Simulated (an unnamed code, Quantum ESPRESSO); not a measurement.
# KCl: band edges in two programs

Aim: do two plane-wave programs agree on the gap, masses and deformation potentials of KCl?

Method: DFT LDA, scalar-relativistic, plane waves, PseudoDojo stringent norm-conserving pseudopotentials, in the first sound run; inputs show where later runs differ, in Quantum ESPRESSO 7.5 and the unnamed code.

**1. The starting structure**

The structure is cubic, space group Pm-3m (No. 221). The conventional cell has a = 3.635 Å, b = 3.635 Å, c = 3.635 Å, α = 90.00°, β = 90.00°, γ = 90.00°. Nearest to K lie 8 Cl at 3.15 Å. Cl has 8 K at 3.15 Å nearest. Farther neighbours and most contacts between anions are not listed.

Coordinates:

```cif
data_structure
_symmetry_space_group_name_H-M 'Pm-3m'
_symmetry_Int_Tables_number 221
_cell_length_a 3.6354
_cell_length_b 3.6354
_cell_length_c 3.6354
_cell_angle_alpha 90.000
_cell_angle_beta 90.000
_cell_angle_gamma 90.000
_cell_volume 48.05
loop_
_atom_site_label
_atom_site_type_symbol
_atom_site_symmetry_multiplicity
_atom_site_Wyckoff_symbol
_atom_site_fract_x
_atom_site_fract_y
_atom_site_fract_z
_atom_site_occupancy
K1 K 1 a 0.00000 0.00000 0.00000 1
Cl1 Cl 1 b 0.50000 0.50000 0.50000 1
```

**2. Ground state, Quantum ESPRESSO**

The self-consistent density of the unstrained cell, on which its band runs build.

Input file scf.in:

```
&control
   calculation = 'scf'
   prefix = 'x'
   outdir = './tmp'
   pseudo_dir = './pseudo'
   tprnfor = .true.
   tstress = .true.
/
&system
   ibrav = 0
   nat = 2
   ntyp = 2
   ecutwfc = 72.0
   occupations = 'fixed'
   nbnd = 10
/
&electrons
   conv_thr = 1.0d-12
   mixing_beta = 0.7
   electron_maxstep = 100
/
ATOMIC_SPECIES
 K      39.0983  K.upf
 Cl     35.4500  Cl.upf
CELL_PARAMETERS angstrom
     3.635377841    0.000000000    0.000000000
     0.000000000    3.635377841    0.000000000
     0.000000000    0.000000000    3.635377841
ATOMIC_POSITIONS crystal
 K      0.000000000   0.000000000   0.000000000
 Cl     0.500000000   0.500000000   0.500000000
K_POINTS automatic
 6 6 6 0 0 0
```

Command:

```sh
> OMP_NUM_THREADS=1 mpirun -n 4 pw.x -nk 4 -in scf.in > scf.out
```

The log of the run:

```text
Program PWSCF v.7.5

     This program is part of the open-source Quantum ESPRESSO suite
     for quantum simulation of materials; please cite
         "P. Giannozzi et al., J. Phys.:Condens. Matter 21 395502 (2009);
         "P. Giannozzi et al., J. Phys.:Condens. Matter 29 465901 (2017);
         "P. Giannozzi et al., J. Chem. Phys. 152 154105 (2020);
     in publications or presentations arising from this work. More details at

     Message from routine setup:
     using ibrav=0 with symmetry is DISCOURAGED, use correct ibrav instead

     G-vector sticks info
     --------------------
     sticks:   dense  smooth     PW     G-vecs:    dense   smooth      PW
     Sum        1085    1085    325                26865    26865    4385

     Using Slab Decomposition

     bravais-lattice index     =            0
     lattice parameter (alat)  =       6.8699  a.u.
     unit-cell volume          =     324.2241 (a.u.)^3
     number of atoms/cell      =            2
     number of atomic types    =            2
     number of electrons       =        16.00
     number of Kohn-Sham states=           10
     kinetic-energy cutoff     =      72.0000  Ry
     charge density cutoff     =     288.0000  Ry
     scf convergence threshold =      1.0E-12
     mixing beta               =       0.7000
     number of iterations used =            8  plain     mixing
     Exchange-correlation= SLA  PW   NOGX NOGC
                           (   1   4   0   0   0   0   0)

     celldm(1)=   6.869868  celldm(2)=   0.000000  celldm(3)=   0.000000
     celldm(4)=   0.000000  celldm(5)=   0.000000  celldm(6)=   0.000000

     crystal axes: (cart. coord. in units of alat)
               a(1) = (   1.000000   0.000000   0.000000 )
               a(2) = (   0.000000   1.000000   0.000000 )
               a(3) = (   0.000000   0.000000   1.000000 )

     reciprocal axes: (cart. coord. in units 2 pi/alat)
               b(1) = (  1.000000  0.000000  0.000000 )
               b(2) = (  0.000000  1.000000  0.000000 )
               b(3) = (  0.000000  0.000000  1.000000 )

     PseudoPot. # 1 for K  read from file:
     ./pseudo/K.upf
     Pseudo is Norm-conserving + core correction, Zval =  9.0
     Using radial grid of 2170 points,  6 beta functions with:
                l(1) =   0
                l(2) =   0
                l(3) =   1
                l(4) =   1
                l(5) =   2
                l(6) =   2

     PseudoPot. # 2 for Cl read from file:
     ./pseudo/Cl.upf
     Pseudo is Norm-conserving + core correction, Zval =  7.0
     Using radial grid of 1016 points,  6 beta functions with:
                l(1) =   0
                l(2) =   0
                l(3) =   1
                l(4) =   1
                l(5) =   2
                l(6) =   2

     atomic species   valence    mass     pseudopotential
     K                 9.00    39.09830     K ( 1.00)
     Cl                7.00    35.45000     Cl( 1.00)

     48 Sym. Ops., with inversion, found

   Cartesian axes

     site n.     atom                  positions (alat units)
         1        K      tau(   1) = (   0.0000000   0.0000000   0.0000000  )
         2        Cl     tau(   2) = (   0.5000000   0.5000000   0.5000000  )

     number of k points=    20
                       cart. coord. in units 2pi/alat
        k(    1) = (   0.0000000   0.0000000   0.0000000), wk =   0.0092593
        k(    2) = (   0.0000000   0.0000000   0.1666667), wk =   0.0555556
        k(    3) = (   0.0000000   0.0000000   0.3333333), wk =   0.0555556
        k(    4) = (   0.0000000   0.0000000  -0.5000000), wk =   0.0277778
        k(    5) = (   0.0000000   0.1666667   0.1666667), wk =   0.1111111
        k(    6) = (   0.0000000   0.1666667   0.3333333), wk =   0.2222222
        k(    7) = (   0.0000000   0.1666667  -0.5000000), wk =   0.1111111
        k(    8) = (   0.0000000   0.3333333   0.3333333), wk =   0.1111111
        k(    9) = (   0.0000000   0.3333333  -0.5000000), wk =   0.1111111
        k(   10) = (   0.0000000  -0.5000000  -0.5000000), wk =   0.0277778
        k(   11) = (   0.1666667   0.1666667   0.1666667), wk =   0.0740741
        k(   12) = (   0.1666667   0.1666667   0.3333333), wk =   0.2222222
        k(   13) = (   0.1666667   0.1666667  -0.5000000), wk =   0.1111111
        k(   14) = (   0.1666667   0.3333333   0.3333333), wk =   0.2222222
        k(   15) = (   0.1666667   0.3333333  -0.5000000), wk =   0.2222222
        k(   16) = (   0.1666667  -0.5000000  -0.5000000), wk =   0.0555556
        k(   17) = (   0.3333333   0.3333333   0.3333333), wk =   0.0740741
        k(   18) = (   0.3333333   0.3333333  -0.5000000), wk =   0.1111111
        k(   19) = (   0.3333333  -0.5000000  -0.5000000), wk =   0.0555556
        k(   20) = (  -0.5000000  -0.5000000  -0.5000000), wk =   0.0092593

     Dense  grid:    26865 G-vectors     FFT dimensions: (  40,  40,  40)

     Initial potential from superposition of free atoms

     starting charge      15.9839, renormalised to      16.0000
     Starting wfcs are    9 randomized atomic wfcs +    1 random wfcs

     per-process dynamical memory:    20.2 Mb

     Self-consistent Calculation

     iteration #  1     ecut=    72.00 Ry     beta= 0.70
     Davidson diagonalization with overlap
     ethr =  1.00E-02,  avg # of iterations =  5.3

     Threshold (ethr) on eigenvalues was too large:
     Diagonalizing with lowered threshold

     Davidson diagonalization with overlap
     ethr =  3.47E-04,  avg # of iterations =  2.2

     total energy              =     -92.90921696 Ry
     estimated scf accuracy    <       0.05201827 Ry

     iteration #  2     ecut=    72.00 Ry     beta= 0.70
     Davidson diagonalization with overlap
     ethr =  3.25E-04,  avg # of iterations =  3.5

     total energy              =     -92.92543843 Ry
     estimated scf accuracy    <       0.01569818 Ry

     iteration #  3     ecut=    72.00 Ry     beta= 0.70
     Davidson diagonalization with overlap
     ethr =  9.81E-05,  avg # of iterations =  2.3

     total energy              =     -92.92869482 Ry
     estimated scf accuracy    <       0.00017614 Ry

     iteration #  4     ecut=    72.00 Ry     beta= 0.70
     Davidson diagonalization with overlap
     c_bands:  1 eigenvalues not converged
     ethr =  1.10E-06,  avg # of iterations =  9.0

     total energy              =     -92.92878439 Ry
     estimated scf accuracy    <       0.00001198 Ry

     iteration #  5     ecut=    72.00 Ry     beta= 0.70
     Davidson diagonalization with overlap
     ethr =  7.49E-08,  avg # of iterations =  3.9

     total energy              =     -92.92878739 Ry
     estimated scf accuracy    <       0.00000053 Ry

     iteration #  6     ecut=    72.00 Ry     beta= 0.70
     Davidson diagonalization with overlap
     ethr =  3.30E-09,  avg # of iterations =  3.5

     total energy              =     -92.92878760 Ry
     estimated scf accuracy    <       0.00000017 Ry

     iteration #  7     ecut=    72.00 Ry     beta= 0.70
     Davidson diagonalization with overlap
     ethr =  1.07E-09,  avg # of iterations =  2.0

     total energy              =     -92.92878763 Ry
     estimated scf accuracy    <          1.7E-09 Ry

     iteration #  8     ecut=    72.00 Ry     beta= 0.70
     Davidson diagonalization with overlap
     ethr =  1.04E-11,  avg # of iterations =  4.8

     total energy              =     -92.92878763 Ry
     estimated scf accuracy    <          6.4E-10 Ry

     iteration #  9     ecut=    72.00 Ry     beta= 0.70
     Davidson diagonalization with overlap
     ethr =  4.02E-12,  avg # of iterations =  2.2

     total energy              =     -92.92878763 Ry
     estimated scf accuracy    <          1.4E-12 Ry

     iteration # 10     ecut=    72.00 Ry     beta= 0.70
     Davidson diagonalization with overlap
     ethr =  1.00E-13,  avg # of iterations =  3.8

     End of self-consistent calculation

          k = 0.0000 0.0000 0.0000 (  3407 PWs)   bands (ev):

   -24.1390  -9.4913  -7.6755  -7.6755  -7.6755   3.1260   3.1260   3.1260
     8.4896   9.3911

          k = 0.0000 0.0000 0.1667 (  3339 PWs)   bands (ev):

   -24.1286  -9.5505  -7.6605  -7.6605  -7.6354   2.4694   3.1089   3.1089
     9.1882   9.6505

          k = 0.0000 0.0000 0.3333 (  3354 PWs)   bands (ev):

   -24.1076  -9.6758  -7.6304  -7.6304  -7.5342   1.4589   3.0722   3.0722
    10.3695  10.5594

          k = 0.0000 0.0000-0.5000 (  3362 PWs)   bands (ev):

   -24.0971  -9.7410  -7.6151  -7.6151  -7.4737   1.0337   3.0527   3.0527
    11.5202  12.2163

          k = 0.0000 0.1667 0.1667 (  3349 PWs)   bands (ev):

   -24.1184  -9.5564  -7.7774  -7.6466  -7.5400   2.3629   2.7091   3.1143
     9.7113  10.0950

          k = 0.0000 0.1667 0.3333 (  3339 PWs)   bands (ev):

   -24.0980  -9.5907  -7.7962  -7.6186  -7.5320   1.5995   2.6766   3.1228
    10.5581  10.6955

          k = 0.0000 0.1667-0.5000 (  3356 PWs)   bands (ev):

   -24.0878  -9.6189  -7.7356  -7.6044  -7.5823   1.2345   2.7058   3.1260
    10.7816  11.3718

          k = 0.0000 0.3333 0.3333 (  3347 PWs)   bands (ev):

   -24.0788  -9.4081  -7.9770  -7.6846  -7.5948   1.8008   2.1092   3.2275
    10.0589  10.8353

          k = 0.0000 0.3333-0.5000 (  3352 PWs)   bands (ev):

   -24.0691  -9.3123  -7.9651  -7.8649  -7.5829   1.6530   2.1253   3.2816
     9.7484  10.7900

          k = 0.0000-0.5000-0.5000 (  3348 PWs)   bands (ev):

   -24.0597  -9.0921  -8.0747  -8.0747  -7.5720   1.8758   1.8758   3.3644
     9.2416  10.5240

          k = 0.1667 0.1667 0.1667 (  3320 PWs)   bands (ev):

   -24.1085  -9.5331  -7.7592  -7.7592  -7.4957   2.3892   2.6859   2.6859
    10.2725  10.7081

          k = 0.1667 0.1667 0.3333 (  3348 PWs)   bands (ev):

   -24.0886  -9.5068  -7.8162  -7.7225  -7.5468   1.7209   2.6363   2.7521
    11.0163  11.0482

          k = 0.1667 0.1667-0.5000 (  3342 PWs)   bands (ev):

   -24.0786  -9.5061  -7.7360  -7.7039  -7.6647   1.3754   2.6098   2.8595
    11.1932  11.3911

          k = 0.1667 0.3333 0.3333 (  3353 PWs)   bands (ev):

   -24.0697  -9.3253  -7.9524  -7.7492  -7.6672   1.8737   2.0512   2.7586
    10.5753  11.6032

          k = 0.1667 0.3333-0.5000 (  3354 PWs)   bands (ev):

   -24.0602  -9.2284  -7.9419  -7.8838  -7.6876   1.6554   2.0597   2.8092
    10.2385  11.4706

          k = 0.1667-0.5000-0.5000 (  3344 PWs)   bands (ev):

   -24.0510  -9.0372  -8.0469  -8.0469  -7.6727   1.7958   1.7958   2.8161
     9.8207  11.4101

          k = 0.3333 0.3333 0.3333 (  3344 PWs)   bands (ev):

   -24.0515  -9.1410  -7.9024  -7.9024  -7.7980   1.9317   1.9317   2.0707
    11.3469  11.8930

          k = 0.3333 0.3333-0.5000 (  3330 PWs)   bands (ev):

   -24.0424  -9.0369  -7.9433  -7.9071  -7.8770   1.6454   1.8703   2.0930
    11.1762  11.8001

          k = 0.3333-0.5000-0.5000 (  3332 PWs)   bands (ev):

   -24.0334  -8.9229  -7.9903  -7.9903  -7.8673   1.6337   1.6337   1.9306
    11.2626  12.1683

          k =-0.5000-0.5000-0.5000 (  3328 PWs)   bands (ev):

   -24.0246  -8.8633  -7.9615  -7.9615  -7.9615   1.5516   1.5516   1.5516
    12.3032  12.3032

     highest occupied, lowest unoccupied level (ev):     3.3644    8.4896

!    total energy              =     -92.92878763 Ry
     estimated scf accuracy    <          8.9E-13 Ry

     The total energy is the sum of the following terms:
     one-electron contribution =     -18.57654546 Ry
     hartree contribution      =      15.52501989 Ry
     xc contribution           =     -21.47819358 Ry
     ewald contribution        =     -68.39906848 Ry

     convergence has been achieved in  10 iterations

     Forces acting on atoms (cartesian axes, Ry/au):

     atom    1 type  1   force =     0.00000000    0.00000000    0.00000000
     atom    2 type  2   force =     0.00000000    0.00000000    0.00000000

     Total force =     0.000000     Total SCF correction =     0.000000

     Computing stress (Cartesian axis) and pressure

          total   stress  (Ry/bohr**3)                   (kbar)     P=       -0.05
  -0.00000037   0.00000000   0.00000000           -0.05        0.00        0.00
   0.00000000  -0.00000037   0.00000000            0.00       -0.05        0.00
   0.00000000   0.00000000  -0.00000037            0.00        0.00       -0.05

     Writing all to output data dir ./tmp/x.save/ :
     XML data file, charge density, pseudopotentials, collected wavefunctions

   JOB DONE.
```

Run time: 3.3 s. Hardware: 4 MPI ranks of Arm Neoverse V2, shared host; peak memory 0.09 GiB; 13 s of CPU time.

A gap read on the k-mesh alone can miss the band edges.

Numbers from this step:

```
free energy                  : -1264.3606 eV
energy per atom              : -632.1803 eV
volume per atom              : 24.02 Å³
pressure                     : -0.005 GPa
gap on the ground-state mesh : 5.125 eV
```

At this level the gap is 5.13 eV on the k-mesh of the self-consistent run, which can miss the band edges.

(Continued in part 2 of 4.)

[Launcher and loader lines and one remark on files are left out of these logs.]

[Logs are printed without paths, hosts, clocks, repeated set-up lines and the standing remarks that a program may print on its own settings, such as how far it seeks lower states.]

[Hosts, paths, dates, database ids (printed as entryN), source tags and the programs' standing remarks are cut or masked in the printed files.]
